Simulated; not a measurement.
# CaC2 (C2/m): the host for defect calculations

Aim: the runs on the perfect crystal CaC2 (C2/m) that a defect calculation needs first.

Program: an electronic-structure code. Level of theory: plane-wave PAW DFT, PBEsol; single point of the host's primitive cell on a dense mesh, in the first sound run; inputs show where later runs differ. Results are calculated unless marked as measured.

This is a report of a sequence of runs, with most program output left out.

## (1) The starting structure

Symmetry: C2/m, No. 12, monoclinic system. The conventional cell has a = 7.071 Å, b = 3.778 Å, c = 7.345 Å, α = 90.00°, β = 106.87°, γ = 90.00°. Ca has 9 C at 2.54 to 2.89 Å nearest. Nearest to C lie 1 C at 1.26 Å and 4 Ca at 2.58 to 2.73 Å. Nearest to C lie 1 C at 1.26 Å and 5 Ca at 2.54 to 2.89 Å. Farther neighbours are not listed.

## (2) Primitive cell on a dense mesh

A dense mesh gives the host's converged energy, against which the supercell's sampling is tested.

Input file dense/input.yaml:

```yaml
crystal:
  lattice:
    - [3.5354042139, -1.8888278909, 0.001531134]
    - [3.5354042139, 1.8888278909, 0.001531134]
    - [-2.134912464, 0.0, 7.0281280604]
  atoms:
    - { symbol: Ca, position: [0.7992875484, 0.7992875484, 0.7533820612] }
    - { symbol: Ca, position: [0.2007124516, 0.2007124516, 0.2466179388] }
    - { symbol: C, position: [0.0802550181, 0.0802550181, 0.5653837731] }
    - { symbol: C, position: [0.9197449819, 0.9197449819, 0.4346162269] }
    - { symbol: C, position: [0.4508750208, 0.4508750208, 0.058982712] }
    - { symbol: C, position: [0.5491249792, 0.5491249792, 0.941017288] }
basis:
  ecutwfc: 420
  xc_grid: 2
hamiltonian:
  xc: pbesol
kpoints:
  mp_grid: { grid: [8, 8, 4] }
scf:
  occupations: { method: fermi_dirac, width: 0.01 }
  max_iter: 80
```

Launch:

```console
dft run input.yaml --threads 4 --pin off --max-ram 7536MiB --backend cpu --events-out ev --progress --plain --runs-dir out
```

Wall time 0.72 s (4 threads of AMD EPYC 9R45, shared host); peak memory 0.47 GiB.

## (3) Self-consistent run

This step: plane-wave PAW DFT, PBEsol; single point of the defect-free supercell, a test of its k-points.

System of this step: CaC2 (C2/m). The cell holds 48 atoms: 16 Ca and 32 C. Cell: a = 12.181 Å, b = 9.385 Å, c = 12.181 Å, α = 99.2°, β = 143.9°, γ = 95.2°.

Input file pristine.sampling/input.yaml:

```yaml
crystal:
  lattice:
    - [-9.2057208918, 3.7776557817, 7.0250657923]
    - [4.9358959638, -3.7776557817, 7.0311903284]
    - [9.2057208918, 3.7776557817, -7.0250657923]
  atoms:
    - { symbol: Ca, position: [0.1266910306, 0.0263348048, 0.3996437742] }
    - { symbol: Ca, position: [0.1266910306, 0.5263348048, 0.8996437742] }
    - { symbol: Ca, position: [0.3766910306, 0.2763348048, 0.8996437742] }
    - { symbol: Ca, position: [0.3766910306, 0.7763348048, 0.3996437742] }
    - { symbol: Ca, position: [0.6266910306, 0.0263348048, 0.8996437742] }
    - { symbol: Ca, position: [0.6266910306, 0.5263348048, 0.3996437742] }
    - { symbol: Ca, position: [0.8766910306, 0.2763348048, 0.3996437742] }
    - { symbol: Ca, position: [0.8766910306, 0.7763348048, 0.8996437742] }
[... 36 atom lines left out ...]
    - { symbol: C, position: [0.720508644, 0.4950711336, 0.2745624896] }
    - { symbol: C, position: [0.720508644, 0.9950711336, 0.7745624896] }
    - { symbol: C, position: [0.970508644, 0.2450711336, 0.2745624896] }
    - { symbol: C, position: [0.970508644, 0.7450711336, 0.7745624896] }
basis:
  ecutwfc: 420
  xc_grid: 2
hamiltonian:
  xc: pbesol
kpoints:
  mp_grid: { grid: [1, 1, 1] }
scf:
  occupations: { method: fermi_dirac, width: 0.01 }
  max_iter: 80
```

The job ended after 1.1 s (4 threads; peak memory 0.95 GiB).

Numbers from this step:

| Quantity | Value |
| --- | --- |
| energy over dense mesh | 0.008989 eV/atom |

## (4) Defect free supercell relaxed from its symmetric sites

This cell, the one that will hold the defects, is built from the relaxed host. Its coarser k-points can move the atoms a little, so it is relaxed from the symmetric sites, as the reference for the test of stability.

This step: plane-wave PAW DFT, PBEsol; relaxation of the defect-free supercell from its symmetric sites.

pristine.symmetric/input.yaml, as its differences from pristine.sampling/input.yaml of step 3:

```diff
@@ -64 +64,12 @@
   max_iter: 80
+output:
+  forces: true
+relax:
+  f_tol: 0.01
+  max_steps: 60
+  escape_saddle: false
+checkpoint:
+  write: "../pristine.symmetric.run"
+  compress: false
+  write_wavefunctions: false
+  write_every: 100000
```

The job ended after 3.3 s (4 threads; peak memory 0.97 GiB; 11 s of CPU time).

The steps of the relaxation:

```tsv
step	energy less that of the first step (eV)	largest force component (eV/Å)
1	0.0000	0.0387
2	0.0027	0.0752
3	-0.0026	0.0069
```

Relaxation step 2 was tried and not accepted.

The run keeps the 32 symmetry operations that it works with, so distortions that break them were not tested.

First to last step the energy falls by 0.003 eV; the largest move, 0.007 Å, is that of Ca4 and 15 other atoms alike.

## (5) Defect free supercell relaxed from displaced atoms

This step: plane-wave PAW DFT, PBEsol; relaxation of the defect-free supercell from random displacements, a test of the host's stability.

pristine.rattled/input.yaml, as its differences from pristine.symmetric/input.yaml of step 4:

```diff
@@ -68,6 +68,6 @@
   f_tol: 0.01
-  max_steps: 60
-  escape_saddle: false
+  max_steps: 120
+  random_displacement: { amplitude: 0.08, seed: 57 }
 checkpoint:
-  write: "../pristine.symmetric.run"
+  write: "../pristine.rattled.run"
   compress: false
```

Run time: 6.2 s. Hardware: 4 threads; peak memory 0.98 GiB; 22 s of CPU time.

The steps of the relaxation:

```tsv
step	energy less that of the first step (eV)	largest force component (eV/Å)
1	0.0000	9.5381
2	-4.6040	1.7779
3	-5.2917	0.0240
4	-5.2918	0.0241
5	-5.2924	0.0017
```

The relaxation ends 110 meV an atom lower than the displaced start, with a largest force component of 0.0017 eV/Å.

## (6) What came out

```
supercell relaxed in its symmetry less the displaced and relaxed one : 0.000 eV
energy an atom at the zone centre alone less that on the dense mesh  : 0.009 eV
```

In words: Step 5: The energy fell by 5.292 eV from the randomly displaced start; against the sites as typed, Ca7 ends farthest off, by 0.01 Å, once the mean shift is taken out. The displaced cell ends within 0.01 eV of the symmetric one relaxed in its symmetry, so no lower structure shows in this supercell. All at zero temperature.

[Logs are printed without paths, hosts, clocks, repeated set-up lines and the standing remarks that a program may print on its own settings, such as how far it seeks lower states.]

[Hosts, paths, dates, database ids (printed as entryN), source tags and the programs' standing remarks are cut or masked in the printed files.]

[Runs of the host that timed out are not shown.]

[For some hosts the program warned that the k-mesh of the response run may be too coarse for force constants and the static dielectric constant; such warnings are not always shown.]
